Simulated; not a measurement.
# How fast states decay through K3ClO

Wanted: the complex bands of K3ClO across its gap.

Program: an electronic-structure code. Level of theory: PBE DFT, plane waves, PAW files, in the first sound run; inputs show where later runs differ. Results are calculated unless marked as measured.

### 1. Starting point

It takes space group Pm (No. 6, monoclinic). Conventional cell: a = 5.144 Å, b = 5.137 Å, c = 5.147 Å, α = 90.00°, β = 90.46°, γ = 90.00°. Nearest to K lie 2 O at 2.58 Å and 8 K at 3.46 to 3.85 Å and 4 Cl at 3.48 to 3.79 Å. Nearest to K lie 2 O at 2.57 Å and 4 Cl at 3.52 to 3.79 Å and 8 K at 3.53 to 3.76 Å. Nearest to K lie 2 O at 2.57 to 2.59 Å and 7 K at 3.46 to 3.69 Å and 4 Cl at 3.54 to 3.74 Å. Nearest to Cl lie 12 K at 3.48 to 3.79 Å. O has 6 K at 2.57 to 2.59 Å nearest. Farther neighbours and most contacts between anions are not listed.

### 2. Band edges

The energy window and the wavevectors of the next steps follow from the band edges, so these are searched first, off the mesh as well.

Input file input.yaml:

```yaml
crystal:
  lattice:
    - [5.1439471788, 0.0, 0.0]
    - [0.0, 5.13676547, 0.0]
    - [-0.040956801, 0.0, 5.1465250408]
  atoms:
    - { symbol: K, position: [0.04090824, 0.0, 0.50022143] }
    - { symbol: K, position: [0.00297589, 0.5, 0.96900341] }
    - { symbol: K, position: [0.51601, 0.0, 0.02905632] }
    - { symbol: Cl, position: [0.49837712, 0.5, 0.5016102] }
    - { symbol: O, position: [0.01403075, 0.0, 0.00010864] }
kpoints:
  mp_grid: { grid: [5, 5, 5] }
  band_path: { path: [VBM, CBM], npoints: 30 }
scf:
  occupations: { method: fixed }
hamiltonian:
  xc: pbe
output:
  eigenvalues: true
```

Run with:

```console
$ dft run input.yaml --threads 2 --pin off --max-ram 4096MiB --backend cpu --events-out ev --progress --plain --runs-dir out
```

Numbers of over 12 decimals in the logs are rounded to 6 here.

What it wrote:

```text
Engine: dft, x86_64-unknown-linux-gnu
Pseudopotentials: kind: paw
Pseudopotential: K, paw, valence charge 9, recommended cutoff 420 eV (normal), K.paw
Pseudopotential: Cl, paw, valence charge 7, recommended cutoff 420 eV (normal), Cl.paw
Pseudopotential: O, paw, valence charge 6, recommended cutoff 420 eV (normal), O.paw
Functional definition: PBE
  parameter kappa = 0.804
  parameter beta = 0.066725
  exchange = pbe_x(kappa = kappa, mu = beta*pi^2/3)
  correlation = pbe_c(beta = beta)
Crystal: 5 atoms, lattice volume = 135.988 Å³
Basis set: ecut = 420 eV, 2633 PW (Γ)
Bands: 25, of which v1, the nominal top of the filled ones, is band 20 counted from 1 (19 counted from 0)
Symmetry: 2 space group operations
Space group: Pm (ITA 6), of the structure as read, at distance tolerance 5.1e-5 Å
k-points: 39 of 125 (time reversal used)
Non-local potential: K, projectors of the file, l = 0: 3, l = 1: 2, l = 2: 2
Non-local potential: Cl, projectors of the file, l = 0: 2, l = 1: 2, l = 2: 2
Non-local potential: O, projectors of the file, l = 0: 2, l = 1: 2, l = 2: 1
PAW form: soft (Blöchl's): semilocal exchange-correlation on the pseudo side does not see the compensation charge
PAW one-centre angular grid: K, 110 points (default); XC on 64 Gauss nodes
PAW one-centre angular grid: Cl, 110 points (default); XC on 64 Gauss nodes
PAW one-centre angular grid: O, 110 points (default); XC on 64 Gauss nodes
Initial density: superposition of atomic densities (neutral atoms: chi_scale 0, normalization atom), corrected by the library's trained network
Initial wavefunctions: pseudopotential atomic-orbital guess
Functional: x = pbe(κ = 0.804, μ = 0.219515), c = pbe(β = 0.066725)
SCF iter   1: F=—  HF=-6264.697008 eV  |F-HF|=—  |Δ(HF+E_count)|=         —  Δρ=1.19e-3  dr2=4.85e-3  ethr=1.77e-3  ⟨swp⟩=5.0  Hψ=3931  notcnv=0  defer=88
preconditioner: auto → Resta (q_TF=auto, 2.225 Å⁻¹)  ε∞=2.8  [insulator: Δε(μ)=1.016 eV  Ē_g=13.985 eV  n_scr=26 (ndim 8)  ℏωp=18.6 eV  f_vac=0.092  ε∞_Penn≈2.8]
SCF iter   2: F=—  HF=-6264.695730 eV  |F-HF|=—  |Δ(HF+E_count)|=   1.28e-3  Δρ=5.54e-4  dr2=7.49e-4  ethr=1.21e-5  ⟨swp⟩=2.5  Hψ=1827  notcnv=0  defer=117
SCF iter   3: F=—  HF=-6264.695756 eV  |F-HF|=—  |Δ(HF+E_count)|=   2.59e-5  Δρ=2.28e-4  dr2=2.33e-4  ethr=1.87e-6  ⟨swp⟩=2.5  Hψ=1369  notcnv=0  defer=117
SCF iter   4: F=—  HF=-6264.695797 eV  |F-HF|=—  |Δ(HF+E_count)|=   4.05e-5  Δρ=4.12e-4  dr2=2.24e-4  ethr=5.82e-7  ⟨swp⟩=2.0  Hψ=1613  notcnv=0  defer=117
SCF iter   5: F=—  HF=-6264.695759 eV  |F-HF|=—  |Δ(HF+E_count)|=   3.75e-5  Δρ=6.65e-5  dr2=4.51e-6  ethr=5.59e-7  ⟨swp⟩=2.0  Hψ=1562  notcnv=0  defer=66
SCF iter   6: F=—  HF=-6264.695764 eV  |F-HF|=—  |Δ(HF+E_count)|=   4.97e-6  Δρ=1.16e-5  dr2=2.44e-7  ethr=1.13e-8  ⟨swp⟩=2.1  Hψ=1210  notcnv=0  defer=49
SCF iter   7: F=-6264.695765 eV  HF=-6264.695765 eV  |F-HF|=2.39e-8  |Δ(HF+E_count)|=   3.36e-7  Δρ=2.72e-6  dr2=1.52e-8  ethr=2.50e-10  ⟨swp⟩=9.5  Hψ=4218  notcnv=0
SCF 1 converged in 7 iterations: F = -6264.695765 eV  dr2 = 1.52e-8
  greatest PAW one-centre occupation: 0.987 electrons in one spin orbital (limit 2), on the K atom at site 1 (counted from 0), in its partial waves of l = 0
NSCF: frozen V_eff on 80 k-points
NSCF: frozen V_eff on 80 k-points
[...]
SCF converged after 7 iterations
Free energy (F): -6264.695765 eV
Harris-Foulkes:  -6264.695765 eV  (|F-HF|=2.39e-8)
Internal energy: -6264.695765 eV  (E = F + TS)
E sigma→0 (E₀):  -6264.695765 eV
Fermi energy:    4.545364 eV
--- Per-component energies (eV) ---
  E_band       = -330.356904
  E_kinetic    = 1100.993584
  E_local      = -2454.556780  (includes V_loc(G=0)·N_el)
  E_nonlocal   = 114.736908
  E_hartree    = 870.813940
  E_xc         = -589.162268
  E_vxc        = -714.401284  (∫ρ·V_xc dr)
  E_paw        = -3162.492544  (= ΣΔE_a)
  E_vpaw       = -118.759641  (= ΣTr[D̂ρ^β])
  E_aug_tail   = 0.002462  (compensation charges beyond the density's cutoff)
  E_ewald      = -2145.031066
  E_smearing   = -0.000000  (= −TS)
  E_closure    = -0.000000  (closes the sum)
  Σ components = -6264.695765   (vs F -6264.695765, Δ=0.00e0)
--- Band table (eV; the first three rows and the last of 39) ---
  k-point 0: bands = [... 16 lower, 0.7446, 4.5270, 4.5420, 4.5454, 5.6003, 7.5948, 7.6092, 9.0536, ... 1 higher]
  k-point 1: bands = [... 16 lower, 0.7242, 4.2029, 4.5054, 4.5057, 6.0610, 7.8305, 7.8833, 9.1802, ... 1 higher]
  k-point 2: bands = [... 16 lower, 0.6985, 3.7759, 4.4458, 4.4475, 6.9618, 8.0552, 8.4730, 9.6478, ... 1 higher]
  k-point 38: bands = [... 16 lower, 0.6544, 3.6769, 3.6985, 4.0767, 8.1129, 8.8045, 8.9626, 9.3206, ... 1 higher]
```

Run time: 88 s. Hardware: 2 threads of AMD EPYC 7R43, shared host; peak memory 0.44 GiB.

In the SCF lines HF is the Harris–Foulkes energy and dr2 the Hartree energy of the density residual, in eV; the loop may stop once dr2 is under the threshold and the program's other checks hold. Hψ counts applications of the Hamiltonian.

This step gave:

```
free energy         : -6264.6958 eV
Fermi energy        : 4.545 eV
gap on the k-mesh   : 1.055 eV
gap on path         : 1.054 eV, by band count; negative where bands overlap
direct gap on path  : 1.055 eV
edge places on path : 0.001906, 0.05719 1/A along the path
```

The electronic bands at the labelled points (eV, zero at the Fermi level (highest filled level under fixed occupations); v1 is the highest filled band, c1 the lowest empty one):

```
  point     v4     v3     v2    v1    c1    c2    c3    c4
    VBM  -3.80  -0.03  -0.02  0.00  1.08  3.06  3.08  4.51
halfway  -3.80  -0.02  -0.01  0.00  1.06  3.05  3.07  4.51
    CBM  -3.80  -0.02   0.00  0.00  1.05  3.05  3.06  4.51
```

The searched edges give 1.05 eV, as on the mesh.

### 3. Decaying states in the gap

This step: PBE DFT, plane waves, PAW files; complex bands by layer matching along the plane's normal.

The same crystal is laid in a cell whose first two vectors span the (010) plane (indices of the standard conventional cell, whose axes can be ordered otherwise than in the bulk input). At fixed energy and wavevector in the plane the solver finds all kz, real and complex. A few wavevectors are listed, (0, 0), (-0.0156, 0.0312) and (0.5, 0) in units of the plane's reciprocal vectors; the slowest state needn't be among them.

Input file input.yaml:

```yaml
crystal:
  lattice:
    - [5.1466880083, 0.0, 0.0]
    - [-0.0409349898, 5.1437842981, 0.0]
    - [0.0, 0.0, 5.13676547]
  atoms:
    - { symbol: K, position: [0.49977857, 0.95909176, 0.0] }
    - { symbol: K, position: [0.03099659, 0.99702411, 0.5] }
    - { symbol: K, position: [0.97094368, 0.48399, 0.0] }
    - { symbol: Cl, position: [0.4983898, 0.50162288, 0.5] }
    - { symbol: O, position: [0.99989136, 0.98596925, 0.0] }
kpoints:
  mp_grid: { grid: [5, 5, 5] }
scf:
  occupations: { method: fixed }
hamiltonian:
  xc: pbe
output:
  eigenvalues: true
  transmission:
    leads: [[0, 0]]
    kpoints: [[0.0, 0.0], [-0.0156, 0.0312], [0.5, 0.0]]
    e_range: [-1.0, 2.05]
    de: 0.05
```

What it wrote:

```text
[...]
Crystal: 5 atoms, lattice volume = 135.988 Å³
Basis set: ecut = 420 eV, 2633 PW (Γ)
Bands: 25, of which v1, the nominal top of the filled ones, is band 20 counted from 1 (19 counted from 0)
Symmetry: 2 space group operations
[...]
k-points: 39 of 125 (time reversal used)
[...]
SCF iter   1: F=—  HF=-6264.697459 eV  |F-HF|=—  |Δ(HF+E_count)|=         —  Δρ=1.22e-3  dr2=5.05e-3  ethr=1.77e-3  ⟨swp⟩=4.9  Hψ=3879  notcnv=0  defer=87
[...]
SCF iter   7: F=-6264.695765 eV  HF=-6264.695765 eV  |F-HF|=2.52e-8  |Δ(HF+E_count)|=   3.54e-7  Δρ=3.29e-6  dr2=2.22e-8  ethr=2.50e-10  ⟨swp⟩=9.5  Hψ=4259  notcnv=0
SCF 1 converged in 7 iterations: F = -6264.695765 eV  dr2 = 2.22e-8
[...]
transmission: 7 of 21 steps passed
transmission: 14 of 21 steps passed
transmission: 21 of 21 steps passed
SCF converged after 7 iterations
Free energy (F): -6264.695765 eV
[...]
Internal energy: -6264.695765 eV  (E = F + TS)
E sigma→0 (E₀):  -6264.695765 eV
Fermi energy:    4.545363 eV
[...]
--- Band table (eV; the first three rows and the last of 39) ---
  k-point 0: bands = [... 16 lower, 0.7446, 4.5269, 4.5420, 4.5454, 5.6004, 7.5948, 7.6092, 9.0536, ... 1 higher]
  k-point 1: bands = [... 16 lower, 0.7301, 4.2127, 4.4958, 4.5045, 6.0631, 7.8220, 7.8617, 9.2161, ... 1 higher]
  k-point 2: bands = [... 16 lower, 0.7059, 3.7881, 4.4332, 4.4450, 6.9639, 8.0389, 8.4126, 9.6643, ... 1 higher]
  k-point 38: bands = [... 16 lower, 0.6515, 3.6636, 3.7162, 4.0708, 8.1215, 8.8178, 8.9627, 9.3240, ... 1 higher]
--- Transmission ---
  basis      : 237 plane waves across, 7 finite elements along
  points     : 3, as listed
  energies   : 62 from -1.000000 to 2.050000 eV about the Fermi level, 0.050000 eV apart; the leads are filled to 0.527494 eV, and channels, transmission and decay are at 0.550000 eV
  crystal 0  : K3O1Cl1, at the sites [0, 0], period 5.1368 Å: whole cells are its period
    offset         : up to 0.0000 Å between an atom of the period and one for which it stands
    channels       : 0.000000e0 a spin
    conductance    : none, the energies end too early or step too widely for 300 K: set another output.transmission.e_range or a lower de, or, where they end at an eighth of basis.ecutwfc, a higher one
    slowest decay  : 0.1873 /Å at (0.0000, 0.0000)
```

Elapsed: 98 s, on 2 threads; peak memory 0.8 GiB; 2.4 min of CPU time.

Numbers from this step:

| Property | Result |
| --- | --- |
| level to which the leads are filled | 0.5275 eV from the Fermi level |
| decay constant at the filling level, zone centre | 0.1873 Å⁻¹ |
| decay constant at the filling level, slowest listed point | 0.1873 Å⁻¹ |

K parallel (0, 0); values up to 1.5 1/Å, a degenerate pair printed once or twice; energies at which all values exceed this have no row. Im kz of the slowest decaying states against energy, zero at the highest filled level on the SCF mesh:

```
energy (eV)  decay 1 (Å⁻¹)  decay 2 (Å⁻¹)  decay 3 (Å⁻¹)  decay 4 (Å⁻¹)
      -1.00          0.190          0.455          0.786          0.793
      -0.85         0.0732          0.448          0.735          0.743
      -0.70          0.440          0.677          0.685          0.795
      -0.55          0.432          0.606          0.617          0.779
      -0.40          0.422          0.516          0.529          0.763
      -0.25          0.378          0.398          0.412          0.747
      -0.10          0.400          0.730          0.763          0.918
       0.00         0.0208         0.0684          0.115          0.390
       0.05         0.0891          0.245          0.257          0.383
       0.20          0.154          0.395          0.406          0.694
       0.35          0.181          0.393          0.460          0.484
       0.50          0.189          0.387          0.506          0.536
       0.70          0.172          0.389          0.541          0.599
       0.85          0.140          0.395          0.558          0.599
       1.00         0.0757          0.402          0.569          0.595
       1.15          0.408          0.578          0.589          0.601
       1.30          0.412          0.581          0.582          0.960
       1.45          0.415          0.570          0.574          0.959
       1.60          0.415          0.551          0.565          0.566
       1.75          0.411          0.521          0.558          0.565
       1.90          0.403          0.491          0.551          0.560
       2.05          0.390          0.460          0.545          0.553
```

K parallel (0, 0). Table of Re kz of states that move upwards by energy, zero at the highest filled level on the SCF mesh:

```
energy (eV)  channel 1 (Å⁻¹)  channel 2 (Å⁻¹)  channel 3 (Å⁻¹)
      -1.00                -                -                -
      -0.90                -                -                -
      -0.80           -0.537                -                -
      -0.70           -0.442                -                -
      -0.60           -0.380                -                -
      -0.45           -0.302                -                -
      -0.35           -0.253                -                -
      -0.25           -0.203                -                -
      -0.15           -0.147                -                -
      -0.05           -0.275           -0.243          -0.0723
       0.00                -                -                -
       0.05                -                -                -
       0.15                -                -                -
       0.25                -                -                -
       0.35                -                -                -
       0.45                -                -                -
       0.60                -                -                -
       0.70                -                -                -
       0.80                -                -                -
       0.90                -                -                -
       1.00                -                -                -
       1.10           0.0704                -                -
       1.20            0.129                -                -
       1.30            0.171                -                -
       1.40            0.207                -                -
       1.50            0.239                -                -
       1.65            0.283                -                -
       1.75            0.311                -                -
       1.85            0.338                -                -
       1.95            0.364                -                -
       2.05            0.390                -                -
```

K parallel (-0.0156, 0.0312); values up to 1.5 1/Å, a degenerate pair printed once or twice; energies at which all values exceed this have no row. Im kz of the slowest decaying states against energy, zero at the highest filled level on the SCF mesh:

```
energy (eV)  decay 1 (Å⁻¹)  decay 2 (Å⁻¹)  decay 3 (Å⁻¹)  decay 4 (Å⁻¹)
     -1.000          0.190          0.456          0.781          0.794
     -0.800          0.447          0.711          0.726          0.807
     -0.600          0.435          0.625          0.643          0.785
     -0.400          0.423          0.507          0.531          0.764
     -0.200          0.281          0.335          0.408          0.742
      0.000         0.0169          0.192          0.386          0.719
      0.200          0.156          0.400          0.402          0.695
      0.400          0.189          0.393          0.480          0.504
      0.600          0.188          0.389          0.527          0.570
      0.800          0.158          0.394          0.554          0.600
      1.000         0.0867          0.402          0.570          0.596
      1.200          0.410          0.584          0.588          0.592
      1.400          0.415          0.576          0.578          0.959
      1.600          0.415          0.559          0.567          0.957
      1.800          0.410          0.515          0.557          0.564
      2.000          0.396          0.473          0.548          0.556
```

K parallel (-0.0156, 0.0312). Re kz of states that move upwards against energy, zero at the highest filled level on the SCF mesh:

```
energy (eV)  channel 1 (Å⁻¹)  channel 2 (Å⁻¹)  channel 3 (Å⁻¹)
      -1.00                -                -                -
      -0.90                -                -                -
      -0.85                -                -                -
      -0.75           -0.481                -                -
      -0.65           -0.409                -                -
      -0.60           -0.380                -                -
      -0.50           -0.326                -                -
      -0.40           -0.277                -                -
      -0.35           -0.252                -                -
      -0.25           -0.202                -                -
      -0.20           -0.175                -                -
      -0.10           -0.507           -0.362           -0.114
       0.00                -                -                -
       0.05                -                -                -
       0.15                -                -                -
       0.25                -                -                -
       0.30                -                -                -
       0.40                -                -                -
       0.50                -                -                -
       0.55                -                -                -
       0.65                -                -                -
       0.75                -                -                -
       0.80                -                -                -
       0.90                -                -                -
       1.00                -                -                -
       1.05                -                -                -
       1.15           0.0942                -                -
       1.25            0.145                -                -
       1.30            0.166                -                -
       1.40            0.202                -                -
       1.45            0.219                -                -
       1.55            0.251                -                -
       1.65            0.280                -                -
       1.70            0.294                -                -
       1.80            0.322                -                -
       1.90            0.348                -                -
       1.95            0.361                -                -
       2.05            0.387                -                -
```

K parallel (0.5, 0); values up to 1.5 1/Å, a degenerate pair printed once or twice; energies at which all values exceed this have no row. Im kz of the slowest decaying states against energy, zero at the highest filled level on the SCF mesh:

```
energy (eV)  decay 1 (Å⁻¹)  decay 2 (Å⁻¹)  decay 3 (Å⁻¹)  decay 4 (Å⁻¹)
      -1.00          0.172          0.431          0.507          0.762
      -0.85          0.446          0.712          0.811          0.929
      -0.70          0.471          0.652          0.812          0.924
      -0.55          0.529          0.577          0.812          0.918
      -0.40          0.471          0.560          0.812          0.912
      -0.25          0.263          0.580          0.811          0.906
      -0.10         0.0531         0.0911          0.593          0.809
       0.00          0.140          0.345          0.599          0.808
       0.05          0.166          0.397          0.602          0.807
       0.20          0.222          0.494          0.607          0.805
       0.35          0.262          0.551          0.610          0.802
       0.50          0.292          0.592          0.627          0.798
       0.70          0.324          0.544          0.623          0.678
       0.85          0.343          0.520          0.641          0.696
       1.00          0.359          0.498          0.656          0.710
       1.15          0.372          0.477          0.666          0.722
       1.30          0.383          0.455          0.674          0.725
       1.45          0.391          0.433          0.680          0.707
       1.60          0.395          0.413          0.684          0.737
       1.75          0.377          0.409          0.664          0.686
       1.90          0.349          0.412          0.642          0.689
       2.05          0.316          0.413          0.620          0.696
```

At the listed wavevectors the last open channel is at -0.05 eV and the next at +1.10 eV on the grid. At +0.55 eV, the grid energy nearest the filling level (the middle of the gap on the SCF mesh), the slowest state at the listed wavevectors decays with κ = 0.187 Å⁻¹, its amplitude falling by e over 5.3 Å. Through 1 nm of this crystal that state's transmission falls by exp(−2 × 0.187 Å⁻¹ × 10 Å) = 0.024.

[end of part 1 of 3]

[Logs are printed without paths, hosts, clocks, repeated set-up lines and the standing remarks that a program may print on its own settings, such as how far it seeks lower states.]

[Hosts, paths, dates, database ids (printed as entryN), source tags and the programs' standing remarks are cut or masked in the printed files.]
